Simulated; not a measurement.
# TlCl: what the settings do to the optical spectrum, part 2 of 2

Settings are changed, step by step, from a base run on TlCl. The cell comes from an older database entry, whose edges can differ from later determinations, mostly by under a per cent.

DFT, LDA, plane-wave PAW, default files, scalar-relativistic, independent-particle optical response without local fields.

So far. Step 5 (Scissors of 1.2 eV): ε∞ goes from 6.27 to 5.33, the least direct gap goes from 1.86 to 3.06 eV, the onset goes from 1.89 to 3.06 eV and the main peak goes from 4.94 to 6.14 eV, at about the same cost.

The database entry behind the starting cell differs from later determinations by our own check (0.1 to 0.3 % short, probably kX units), so it need not match the best structure at ambient conditions.

## (6) Scissors of 1.6 eV (continued)

The runs together. Table of Im ε by photon energy; read off at these points:

| photon energy (eV) | base run | scissors of 1.6 eV |
| --- | --- | --- |
| 1.50 | 0 | 0 |
| 2.00 | 0.612 | 0 |
| 2.50 | 1.09 | 0 |
| 3.00 | 2.00 | 0 |
| 3.50 | 3.37 | 0.317 |
| 4.00 | 4.61 | 1.03 |
| 4.50 | 8.98 | 1.53 |
| 5.00 | 14.6 | 3.16 |
| 5.50 | 8.16 | 4.31 |
| 6.00 | 6.56 | 7.86 |
| 6.50 | 3.96 | 14.8 |
| 7.00 | 3.85 | 9.23 |
| 7.50 | 4.09 | 6.57 |
| 8.00 | 3.49 | 4.54 |
| 8.50 | 2.60 | 3.55 |
| 9.00 | 1.09 | 4.01 |
| 9.50 | 2.18 | 3.38 |
| 10.00 | 2.92 | 3.07 |
| 10.15 | 3.24 | 2.22 |
| 10.50 | 2.28 | 1.02 |
| 11.00 | 1.47 | 1.97 |
| 11.50 | 1.19 | 2.73 |
| 12.00 | 1.13 | 2.64 |
| 12.50 | 1.86 | 1.58 |
| 13.00 | 1.79 | 1.20 |
| 13.50 | 1.82 | 1.08 |
| 14.00 | 1.69 | 1.54 |

ε∞ goes from 6.27 to 5.10, the least direct gap goes from 1.86 to 3.46 eV, the onset goes from 1.89 to 3.46 eV and the main peak goes from 4.94 to 6.54 eV, at about the same cost.

## (7) Scissors of 2 eV

Input file input.yaml:

```yaml
crystal:
  lattice:
    - [3.834, 0.0, 0.0]
    - [0.0, 3.834, 0.0]
    - [0.0, 0.0, 3.834]
  atoms:
    - { symbol: Tl, position: [0.0, 0.0, 0.0] }
    - { symbol: Cl, position: [0.5, 0.5, 0.5] }
kpoints:
  mp_grid: { grid: [6, 6, 6] }
scf:
  occupations: { method: fixed }
hamiltonian:
  xc: lda
  pseudopotentials: { kind: paw }
output:
  optics:
    e_range: [0, 14]
    de: 0.05
    sigma: 0.1
    scissors: 2.0
    nscf_kmesh: { grid: [6, 6, 6] }
    bands: { spectra_wanted_up_to: 14 }
```

Launch:

```
$ dft run input.yaml --threads 4 --pin off --max-ram 8192MiB --backend cpu --events-out ev --progress --plain --runs-dir out
```

Numbers of over 12 decimals in the logs are rounded to 6 here.

Log:

```text
[...]
Crystal: 2 atoms, lattice volume = 56.358 Å³
Basis set: ecut = 420 eV, 1141 PW (Γ)
Bands: 14, of which v1, the nominal top of the filled ones, is band 10 counted from 1 (9 counted from 0)
[...]
k-points: 20 of 216
[...]
SCF 1 converged in 8 iterations: F = -12192.388104 eV  dr2 = 2.59e-12
[...]
SCF converged after 8 iterations
Free energy (F): -12192.388104 eV
[...]
Fermi energy:    4.875179 eV
[...]
(head of the table of spectra)
# eps_inf(xx yy zz) = 4.891953 4.891953 4.891953
# eps_inf_bands = all
# eps_inf_summed_bands(xx yy zz) = 4.749813 4.749813 4.749813
# eps_inf_completed(xx yy zz) = 4.891953 4.891953 4.891953
# k_sum = mesh_cells
# eps2_relative_error = 0.0014
# eps_inf_relative_error = 0.0039
# f_sum_n_eff(xx yy zz) = 12.868286 12.868286 12.868286 of n_electrons = 20.000000
# f_sum_n_eff_momentum_only(xx yy zz) = 12.187660 12.187660 12.187660
# n_bands = 26
# n_bands_set_by = photon_energy
# valid_up_to_ev = 22.393338
# evaluated_top_ev = 39.450000
# all_electron_strengths = true
# band_completion = completed
# lanczos_steps = 8
# wanted_up_to_ev = 14.000000
# change_inside_cells = 0.0008 (estimated)
```

It took 7.9 s on 4 threads of Intel Xeon at 2.50GHz (Skylake/Cascade Lake), shared host; peak memory 0.49 GiB.

This step gave:

* electronic dielectric constant ε∞, mean over x, y and z (by symmetry where fewer were run): 4.892
* absorption onset, first axis (α over 10⁴ cm⁻¹, or the direct gap if that lies higher): 3.863 eV
* main peak of Im epsilon, first axis: 6.940 eV
* least direct gap on the mesh: 3.863 eV
* spectra valid up to: 22.39 eV

The runs together. The Im ε by photon energy; read off at these points:

| photon energy (eV) | base run | scissors of 2 eV |
| --- | --- | --- |
| 1.500 | 0 | 0 |
| 1.750 | 0.0156 | 0 |
| 2.000 | 0.612 | 0 |
| 2.250 | 0.924 | 0 |
| 2.500 | 1.09 | 0 |
| 2.750 | 1.26 | 0 |
| 3.000 | 2.00 | 0 |
| 3.250 | 2.82 | 0 |
| 3.500 | 3.37 | 0 |
| 3.750 | 3.92 | 0.0156 |
| 4.000 | 4.61 | 0.611 |
| 4.250 | 6.11 | 0.924 |
| 4.500 | 8.98 | 1.09 |
| 4.750 | 12.4 | 1.26 |
| 4.950 | 15.0 | 1.75 |
| 5.000 | 14.6 | 2.00 |
| 5.250 | 12.3 | 2.82 |
| 5.500 | 8.16 | 3.37 |
| 5.750 | 6.83 | 3.92 |
| 6.000 | 6.56 | 4.61 |
| 6.250 | 5.96 | 6.11 |
| 6.500 | 3.96 | 8.98 |
| 6.750 | 3.46 | 12.4 |
| 6.950 | 3.67 | 15.0 |
| 7.000 | 3.85 | 14.6 |
| 7.250 | 4.02 | 12.3 |
| 7.500 | 4.09 | 8.16 |
| 7.750 | 3.60 | 6.83 |
| 8.000 | 3.49 | 6.56 |
| 8.250 | 3.52 | 5.96 |
| 8.500 | 2.60 | 3.96 |
| 8.750 | 1.14 | 3.46 |
| 9.000 | 1.09 | 3.85 |
| 9.250 | 1.64 | 4.02 |
| 9.500 | 2.18 | 4.09 |
| 9.750 | 2.61 | 3.60 |
| 10.000 | 2.92 | 3.49 |
| 10.150 | 3.24 | 3.55 |
| 10.250 | 3.12 | 3.52 |
| 10.500 | 2.28 | 2.60 |
| 10.750 | 1.77 | 1.14 |
| 11.000 | 1.47 | 1.09 |
| 11.250 | 1.27 | 1.64 |
| 11.500 | 1.19 | 2.18 |
| 11.750 | 1.12 | 2.61 |
| 12.000 | 1.13 | 2.92 |
| 12.250 | 1.11 | 3.12 |
| 12.500 | 1.86 | 2.28 |
| 12.750 | 1.84 | 1.77 |
| 13.000 | 1.79 | 1.47 |
| 13.250 | 1.82 | 1.27 |
| 13.500 | 1.82 | 1.19 |
| 13.750 | 1.63 | 1.12 |
| 14.000 | 1.69 | 1.13 |

ε∞ goes from 6.27 to 4.89, the least direct gap goes from 1.86 to 3.86 eV, the onset goes from 1.89 to 3.86 eV and the main peak goes from 4.94 to 6.94 eV, at about the same cost.

## (8) Runs side by side

Times are for 4 threads of Intel Xeon at 2.50GHz (Skylake/Cascade Lake), shared host. Results by setting:

| no. | run | least direct gap on the mesh (eV) | absorption onset, first axis (α over 10⁴ cm⁻¹, or the direct gap if that lies higher) (eV) | electronic dielectric constant ε∞, mean over x, y and z (by symmetry where fewer were run) | main peak of Im epsilon, first axis (eV) | time | memory (GiB) |
| --- | --- | --- | --- | --- | --- | --- | --- |
| 1 | spectrum | 1.863 | 1.891 | 6.275 | 4.940 | 7.7 s | 0.5 |
| 2 | scissors of 0.4 eV | 2.263 | 2.274 | 5.911 | 5.340 | 7.9 s | 0.49 |
| 3 | scissors of 0.8 eV | 2.663 | 2.663 | 5.600 | 5.740 | 7.9 s | 0.48 |
| 4 | scissors of 1.2 eV | 3.063 | 3.063 | 5.333 | 6.140 | 7.9 s | 0.49 |
| 5 | scissors of 1.6 eV | 3.463 | 3.463 | 5.099 | 6.540 | 8.2 s | 0.48 |
| 6 | scissors of 2 eV | 3.863 | 3.863 | 4.892 | 6.940 | 7.9 s | 0.49 |

## (9) Outcome

| Item | Value |
| --- | --- |
| electronic dielectric constant ε∞, mean over x, y and z (by symmetry where fewer were run) (independent particles) | 6.27 |
| absorption onset, first axis (α over 10⁴ cm⁻¹, or the direct gap if that lies higher) | 1.89 eV |
| main peak of Im epsilon, first axis | 4.94 eV |
| photocurrent from vertical transitions in a film 500 nm thick on a perfect mirror (two passes), AM1.5G, no front reflection, all carriers collected | 16.7 mA/cm² |

What this shows: ε∞ moves most in “scissors of 2 eV” (-22 %), “scissors of 1.6 eV” (-19 %) and “scissors of 1.2 eV” (-15 %). The absorption coefficient passes 10⁴ cm⁻¹ at 1.89 eV, inside the visible range. Across the runs of step 8 the least direct gap on the mesh runs from 1.86 eV (spectrum) to 3.86 eV (scissors of 2 eV). Excitons and phonon-assisted transitions are missing, and so are local fields; LDA gaps are as a rule too small, which pulls the onset down and ε∞ up, while the missing spin-orbit coupling works the other way with such heavy atoms. In the base run ε includes the program's bounded estimate of what the bands above those summed add. Spin-orbit coupling is left out although heavy atoms are present.

[Logs are printed without paths, hosts, clocks, repeated set-up lines and the standing remarks that a program may print on its own settings, such as how far it seeks lower states.]

[Hosts, paths, dates, database ids (printed as entryN), source tags and the programs' standing remarks are cut or masked in the printed files.]
